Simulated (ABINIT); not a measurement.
# BN (Qingsongite): making up for missing bands

Wanted: gap and time of BN (Qingsongite) with truncated and completed band sums.

Calculated with ABINIT 10.8.3; PBE and many-body steps on it, plane waves.

**1. The starting structure**

The structure is cubic, space group F-43m (No. 216). The conventional cell has a = 3.615 Å, b = 3.615 Å, c = 3.615 Å, α = 90.00°, β = 90.00°, γ = 90.00°. Nearest to B lie 4 N at 1.57 Å. Nearest to N lie 4 B at 1.57 Å. Farther neighbours and most contacts between anions are not listed.

The cell and positions come from the Crystallography Open Database and are kept as given unless a step says otherwise.

**2. Empty states on the mesh, 8×8×8 mesh, 111 bands**

This step: ABINIT 10.8.3; DFT, PBE, plane waves, norm-conserving pseudopotentials.

The sums over transitions need many empty states on a uniform mesh; this step solves for them.

File run.abi:

```
acell 3*1.0 Angstrom
rprim 
  -0.000000000000 1.807500000000 1.807500000000
  1.807500000000 0.000000000000 1.807500000000
  1.807500000000 1.807500000000 -0.000000000000
ntypat 2
znucl 5 7
natom 2
typat 1 2
xred 
  0.000000000000 0.000000000000 0.000000000000
  0.250000000000 0.250000000000 0.250000000000
pp_dirpath "pseudos"
pseudos "B.upf, N.upf"
ecut 36
ngkpt 8 8 8
nshiftk 1
shiftk 0 0 0
kptopt 1
chksymbreak 0
irdden 1
istwfk *1
nband 111
prtvol 0
optdriver 6
gwr_task "HDIAGO"
paral_kgb 0
occopt 1
indata_prefix "in"
outdata_prefix "out"
tmpdata_prefix "tmp"
```

Started as:

```sh
> OMP_NUM_THREADS=1 mpirun -n 4 abinit run.abi > log
```

Output:

```text
.Version 10.8.3 of ABINIT. v10.8.2 released Aug 2026.

 Symmetries : space group F-4 3 m (#216); Bravais cF (face-center cubic)
[... echo of the input left out ...]
== DATASET  1 ==================================================================
-   mpi_nproc: 4, omp_nthreads: 1 (-1 if OMP is not activated)

--- !DatasetInfo
iteration_state: {dtset: 1, }
dimensions: {natom: 2, nkpt: 29, mband: 111, nsppol: 1, nspinor: 1, nspden: 1, mpw: 869, }
cutoff_energies: {ecut:  36.0, pawecutdg:  -1.0, }
[...]
Indirect band gap semiconductor
 Fundamental gap:     4.535 (eV)
   VBM:     8.220 (eV) at k: [ 0.0000E+00,  0.0000E+00,  0.0000E+00]
   CBM:    12.755 (eV) at k: [ 5.0000E-01,  5.0000E-01,  0.0000E+00]
 Direct gap:         8.878 (eV) at k: [ 0.0000E+00,  0.0000E+00,  0.0000E+00]

== END DATASET(S) ==============================================================
================================================================================

 -outvars: echo values of variables after computation  --------
           etotal      0.0000000000E+00
            nband         111
             nkpt          29
          spgroup         216
 [... the other variables as echoed above ...]

 Calculation completed.
```

Wall time 7.4 s (4 MPI ranks of Arm Neoverse V2, shared host); peak memory 0.31 GiB.

Numbers from this step:

- gap: 4.535 eV
- k of the valence top: 0, 0, 0
- k of the conduction bottom: 0.5, 0.5, 0
- least direct gap: 8.878 eV
- k points computed: 29
- lowest point of the top converged band, above the valence top: 212.9686 eV

On this mesh the gap is 4.535 eV.

The density comes from a self-consistent run that is not shown.

**3. Screening, 8×8×8 mesh, 103 bands, screening to 304.8 eV**

The RPA dielectric matrix is built and inverted for each q.

This step: RPA screening on PBE, plane waves, norm-conserving pseudopotentials.

Changes to run.abi since step 2:

```diff
@@ -20,10 +20,11 @@
 chksymbreak 0
-irdden 1
 istwfk *1
-nband 111
-prtvol 0
-optdriver 6
-gwr_task "HDIAGO"
-paral_kgb 0
 occopt 1
+irdwfk 1
+optdriver 3
+nband 103
+ecuteps 11.2
+inclvkb 2
+awtr 1
+symchi 1
 indata_prefix "in"
```

Output:

```text
.Version 10.8.3 of ABINIT. v10.8.2 released Aug 2026.

 Symmetries : space group F-4 3 m (#216); Bravais cF (face-center cubic)
[... echo of the input left out ...]
== DATASET  1 ==================================================================
-   mpi_nproc: 4, omp_nthreads: 1 (-1 if OMP is not activated)

--- !DatasetInfo
iteration_state: {dtset: 1, }
dimensions: {natom: 2, nkpt: 29, mband: 103, nsppol: 1, nspinor: 1, nspden: 1, mpw: 869, }
cutoff_energies: {ecut:  36.0, pawecutdg:  -1.0, }
electrons: {nelect:   8.00000000E+00, charge:   0.00000000E+00, occopt:   1.00000000E+00, tsmear:   1.00000000E-02, }

 SCREENING: Calculation of the susceptibility and dielectric matrices

 Based on a program developped by R.W. Godby, V. Olevano, G. Onida, and L. Reining.
 Incorporated in ABINIT by V. Olevano, G.-M. Rignanese, and M. Torrent.
.Using double precision arithmetic ; gwpc =  8

[... cell and pseudopotentials left out ...]
--------------------------------------------------------------------------------

 ==== K-mesh for the wavefunctions ====
 Number of points in the irreducible wedge :    29
[... list of points left out ...]
 Together with 24 symmetry operations and time-reversal symmetry
 yields   512 points in the full Brillouin Zone.

 ==== Q-mesh for the screening function ====
 Number of points in the irreducible wedge :    29
[... list of points left out ...]
 Together with 24 symmetry operations and time-reversal symmetry
 yields   512 points in the full Brillouin Zone.

 setmesh: FFT mesh size selected  =    20x   20x   20
          total number of points  =         8000

 vcoul_init : cutoff-mode = AUXILIARY_FUNCTION
 q-points for optical limit:   1
     1)      0.000010    0.000020    0.000030

- screening: taking advantage of time-reversal symmetry
- Maximum band index for partially occupied states nbvw = 4
- Remaining bands to be divided among processors   nbcw = 99
- Number of bands treated by each node ~24

 Number of electrons calculated from density =    8.0000; Expected =    8.0000
 average of density, n =  0.100376
 r_s =    1.3348
 omega_plasma =   30.5612 [eV]

 calculating chi0 at frequencies [eV] :
  1    0.000000E+00    0.000000E+00
  2    0.000000E+00    3.056116E+01

--------------------------------------------------------------------------------
  q-point number  1        q = ( 0.000000, 0.000000, 0.000000) [r.l.u.]
--------------------------------------------------------------------------------
[... chi0 elements left out ...]
 For q-point:  0.000010 0.000020 0.000030
  dielectric constant =   4.3109
  dielectric constant without local fields =   4.6611

  Average fulfillment of the sum rule on Im[epsilon] for q-point    1 :     93.78  [%]
[... wings left out ...]
  q-point number  2        q = ( 0.125000, 0.000000, 0.000000) [r.l.u.]
--------------------------------------------------------------------------------
[... chi0 elements left out ...]
  Average fulfillment of the sum rule on Im[epsilon] for q-point    2 :     99.52  [%]

 [... 27 further q-points ...]
```

Wall time 67 s (4 MPI ranks); peak memory 0.83 GiB.

Numbers from this step:

```
ε∞ with local fields, on this mesh, along the program's q direction : 4.311
the same without local fields                                       : 4.661
plasma frequency                                                    : 30.56 eV
plane waves in the screening matrix                                 : 137
```

Local fields lower ε∞ by 8 %.

**4. 103 bands**

The self-energy is evaluated for the states that the input lists, and the levels follow from it, in one-shot runs by the linearised quasiparticle equation.

This step: G0W0 on PBE, plane waves, norm-conserving pseudopotentials.

Changes to run.abi since step 3:

```diff
@@ -23,8 +23,17 @@
 irdwfk 1
-optdriver 3
+optdriver 4
 nband 103
+gwcalctyp 0
+ecutsigx 36
+symsigma 1
+nkptgw 2
+kptgw 
+  0.0000000000 0.0000000000 0.0000000000
+  0.5000000000 0.5000000000 0.0000000000
+bdgw 
+  2 7
+  3 6
 ecuteps 11.2
-inclvkb 2
-awtr 1
-symchi 1
+irdscr 1
+ppmodel 1
 indata_prefix "in"
```

Output:

```text
.Version 10.8.3 of ABINIT. v10.8.2 released Aug 2026.

 Symmetries : space group F-4 3 m (#216); Bravais cF (face-center cubic)
[... echo of the input left out ...]
== DATASET  1 ==================================================================
-   mpi_nproc: 4, omp_nthreads: 1 (-1 if OMP is not activated)

--- !DatasetInfo
iteration_state: {dtset: 1, }
dimensions: {natom: 2, nkpt: 29, mband: 103, nsppol: 1, nspinor: 1, nspden: 1, mpw: 869, }
cutoff_energies: {ecut:  36.0, pawecutdg:  -1.0, }
electrons: {nelect:   8.00000000E+00, charge:   0.00000000E+00, occopt:   1.00000000E+00, tsmear:   1.00000000E-02, }

 SIGMA: Calculation of the GW corrections

 Based on a program developped by R.W. Godby, V. Olevano, G. Onida, and L. Reining.
 Incorporated in ABINIT by V. Olevano, G.-M. Rignanese, and M. Torrent.
.Using double precision arithmetic ; gwpc =  8

[... cell and pseudopotentials left out ...]
--------------------------------------------------------------------------------

 ==== K-mesh for the wavefunctions ====
 Number of points in the irreducible wedge :    29
[... list of points left out ...]
 Together with 24 symmetry operations and time-reversal symmetry
 yields   512 points in the full Brillouin Zone.

 ==== Q-mesh for screening function ====
 Number of points in the irreducible wedge :    29
[... list of points left out ...]
 Together with 24 symmetry operations and time-reversal symmetry
 yields   512 points in the full Brillouin Zone.

 vcoul_init : cutoff-mode = AUXILIARY_FUNCTION
 q-points for optical limit:   1
     1)      0.000010    0.000020    0.000030
 setmesh: FFT mesh size selected  =    25x   25x   25
          total number of points  =        15625

 Number of electrons calculated from density =    8.0000; Expected =    8.0000
 average of density, n =  0.100376
 r_s =    1.3348
 omega_plasma =   30.5612 [eV]

 === KS Band Gaps ===
  >>>> For spin  1
   Minimum direct gap =   8.8782 [eV], located at k-point      :   0.0000  0.0000  0.0000
   Fundamental gap    =   4.5349 [eV], Top of valence bands at :   0.0000  0.0000  0.0000
                                       Bottom of conduction at :   0.5000  0.5000  0.0000
 SIGMA fundamental parameters:
 PLASMON POLE MODEL  1
 number of plane-waves for SigmaX                  869
 number of plane-waves for SigmaC and W            137
 number of plane-waves for wavefunctions           869
 number of bands                                   103
 number of independent spin polarizations            1
 number of spinorial components                      1
 number of k-points in IBZ                          29
 number of q-points in IBZ                          29
 number of symmetry operations                      24
 number of k-points in BZ                          512
 number of q-points in BZ                          512
 number of frequencies for dSigma/dE                 9
 frequency step for dSigma/dE [eV]                0.25
 number of omega for Sigma on real axis              0
 max omega for Sigma on real axis  [eV]           0.00
 zcut for avoiding poles [eV]                     0.10

 EPSILON^-1 parameters (SCR file):
 dimension of the eps^-1 matrix on file            137
 dimension of the eps^-1 matrix used               137
 number of plane-waves for wavefunctions           869
 number of bands                                   103
 number of q-points in IBZ                          29
 number of frequencies                               2
 number of real frequencies                          1
 number of imag frequencies                          1

 matrix elements of self-energy operator (all in [eV])

 Perturbative Calculation

--- !SelfEnergy_ee
iteration_state: {dtset: 1, }
kpoint     : [   0.000,    0.000,    0.000, ]
spin       : 1
KS_gap     :    8.878
QP_gap     :   10.971
Delta_QP_KS:    2.093
data: !SigmaeeData |
     Band     E0 <VxcDFT>   SigX SigC(E0)      Z dSigC/dE  Sig(E)    E-E0       E
        2   8.220 -18.520 -22.080   2.384   0.827  -0.209 -19.492  -0.973   7.248
        3   8.220 -18.520 -22.080   2.384   0.827  -0.209 -19.492  -0.973   7.248
        4   8.220 -18.520 -22.080   2.384   0.827  -0.209 -19.492  -0.973   7.248
        5  17.099 -13.778  -7.152  -5.297   0.842  -0.187 -12.658   1.120  18.219
        6  17.099 -13.778  -7.152  -5.297   0.842  -0.187 -12.658   1.120  18.219
        7  17.099 -13.778  -7.152  -5.297   0.842  -0.187 -12.658   1.120  18.219

--- !SelfEnergy_ee
iteration_state: {dtset: 1, }
kpoint     : [   0.500,    0.500,    0.000, ]
spin       : 1
KS_gap     :    9.442
QP_gap     :   11.422
Delta_QP_KS:    1.980
data: !SigmaeeData |
     Band     E0 <VxcDFT>   SigX SigC(E0)      Z dSigC/dE  Sig(E)    E-E0       E
        3   3.313 -16.496 -21.657   3.411   0.815  -0.227 -17.923  -1.426   1.887
        4   3.313 -16.496 -21.657   3.411   0.815  -0.227 -17.923  -1.426   1.887
        5  12.755 -12.570  -7.394  -4.527   0.854  -0.171 -12.016   0.554  13.309
        6  17.562 -12.696  -6.779  -5.121   0.851  -0.176 -12.019   0.677  18.239

== END DATASET(S) ==============================================================
================================================================================

 -outvars: echo values of variables after computation  --------
           etotal      0.0000000000E+00
            nband         103
             nkpt          29
          spgroup         216
 [... the other variables as echoed above ...]

 Calculation completed.
```

Elapsed: 9.7 s, on 4 MPI ranks; peak memory 0.83 GiB.

Numbers from this step:

- G0W0 gap on the points computed: 6.061 eV
- starting gap on the mesh: 4.535 eV
- k of the valence top: 0, 0, 0
- k of the conduction bottom: 0.5, 0.5, 0
- Z at the valence top: 0.827
- Z at the conduction bottom: 0.854
- least direct G0W0 gap on the computed points: 10.97 eV

The gap on the mesh goes from 4.53 eV to 6.06 eV, a correction of +1.53 eV.

**5. Screening, 8×8×8 mesh, 12 bands, screening to 304.8 eV**

This step: RPA screening on PBE, plane waves, norm-conserving pseudopotentials.

Changes to run.abi since step 4:

```diff
@@ -23,17 +23,8 @@
 irdwfk 1
-optdriver 4
-nband 103
-gwcalctyp 0
-ecutsigx 36
-symsigma 1
-nkptgw 2
-kptgw 
-  0.0000000000 0.0000000000 0.0000000000
-  0.5000000000 0.5000000000 0.0000000000
-bdgw 
-  2 7
-  3 6
+optdriver 3
+nband 12
 ecuteps 11.2
-irdscr 1
-ppmodel 1
+inclvkb 2
+awtr 1
+symchi 1
 indata_prefix "in"
```

Output:

```text
.Version 10.8.3 of ABINIT. v10.8.2 released Aug 2026.

 Symmetries : space group F-4 3 m (#216); Bravais cF (face-center cubic)
[... echo of the input left out ...]
== DATASET  1 ==================================================================
-   mpi_nproc: 4, omp_nthreads: 1 (-1 if OMP is not activated)

--- !DatasetInfo
iteration_state: {dtset: 1, }
dimensions: {natom: 2, nkpt: 29, mband: 12, nsppol: 1, nspinor: 1, nspden: 1, mpw: 869, }
cutoff_energies: {ecut:  36.0, pawecutdg:  -1.0, }
electrons: {nelect:   8.00000000E+00, charge:   0.00000000E+00, occopt:   1.00000000E+00, tsmear:   1.00000000E-02, }

 SCREENING: Calculation of the susceptibility and dielectric matrices

 Based on a program developped by R.W. Godby, V. Olevano, G. Onida, and L. Reining.
 Incorporated in ABINIT by V. Olevano, G.-M. Rignanese, and M. Torrent.
.Using double precision arithmetic ; gwpc =  8

[... cell and pseudopotentials left out ...]
--------------------------------------------------------------------------------

 ==== K-mesh for the wavefunctions ====
 Number of points in the irreducible wedge :    29
[... list of points left out ...]
 Together with 24 symmetry operations and time-reversal symmetry
 yields   512 points in the full Brillouin Zone.

 ==== Q-mesh for the screening function ====
 Number of points in the irreducible wedge :    29
[... list of points left out ...]
 Together with 24 symmetry operations and time-reversal symmetry
 yields   512 points in the full Brillouin Zone.

 setmesh: FFT mesh size selected  =    20x   20x   20
          total number of points  =         8000

 vcoul_init : cutoff-mode = AUXILIARY_FUNCTION
 q-points for optical limit:   1
     1)      0.000010    0.000020    0.000030

- screening: taking advantage of time-reversal symmetry
- Maximum band index for partially occupied states nbvw = 4
- Remaining bands to be divided among processors   nbcw = 8
- Number of bands treated by each node ~2

 Number of electrons calculated from density =    8.0000; Expected =    8.0000
 average of density, n =  0.100376
 r_s =    1.3348
 omega_plasma =   30.5612 [eV]

 calculating chi0 at frequencies [eV] :
  1    0.000000E+00    0.000000E+00
  2    0.000000E+00    3.056116E+01

--------------------------------------------------------------------------------
  q-point number  1        q = ( 0.000000, 0.000000, 0.000000) [r.l.u.]
--------------------------------------------------------------------------------
[... chi0 elements left out ...]
 For q-point:  0.000010 0.000020 0.000030
  dielectric constant =   4.2782
  dielectric constant without local fields =   4.6145

  Average fulfillment of the sum rule on Im[epsilon] for q-point    1 :     18.82  [%]
[... wings left out ...]
  q-point number  2        q = ( 0.125000, 0.000000, 0.000000) [r.l.u.]
--------------------------------------------------------------------------------
[... chi0 elements left out ...]
  Average fulfillment of the sum rule on Im[epsilon] for q-point    2 :     75.01  [%]

 [... 27 further q-points ...]
```

Wall time 7.5 s (4 MPI ranks); peak memory 0.4 GiB; 30 s of CPU time.

This step gave:

* ε∞ with local fields, on this mesh, along the program's q direction: 4.278
* the same without local fields: 4.614
* plasma frequency: 30.56 eV
* plane waves in the screening matrix: 137

[end of part 1 of 2]

[Paths, hosts, dates, memory and timing lines, banners, echoed tables and standing remarks are left out of the program output.]

[Logs are printed without paths, hosts, clocks, repeated set-up lines and the standing remarks that a program may print on its own settings, such as how far it seeks lower states.]

[Runs of the session that timed out or met a known fault of the program may be left out.]

[Hosts, paths, dates, database ids (printed as entryN), source tags and the programs' standing remarks are cut or masked in the printed files.]

[G0W0 gaps are taken among the corrected bands and points alone; a level outside them can change the order at an edge.]

[Where the unnamed code stands beside ABINIT at settings called matched, ABINIT's density can come from a denser mesh and the files from another edition; pairs whose starting gaps differed by over 0.03 eV were left out, so agreement reads better than it is.]
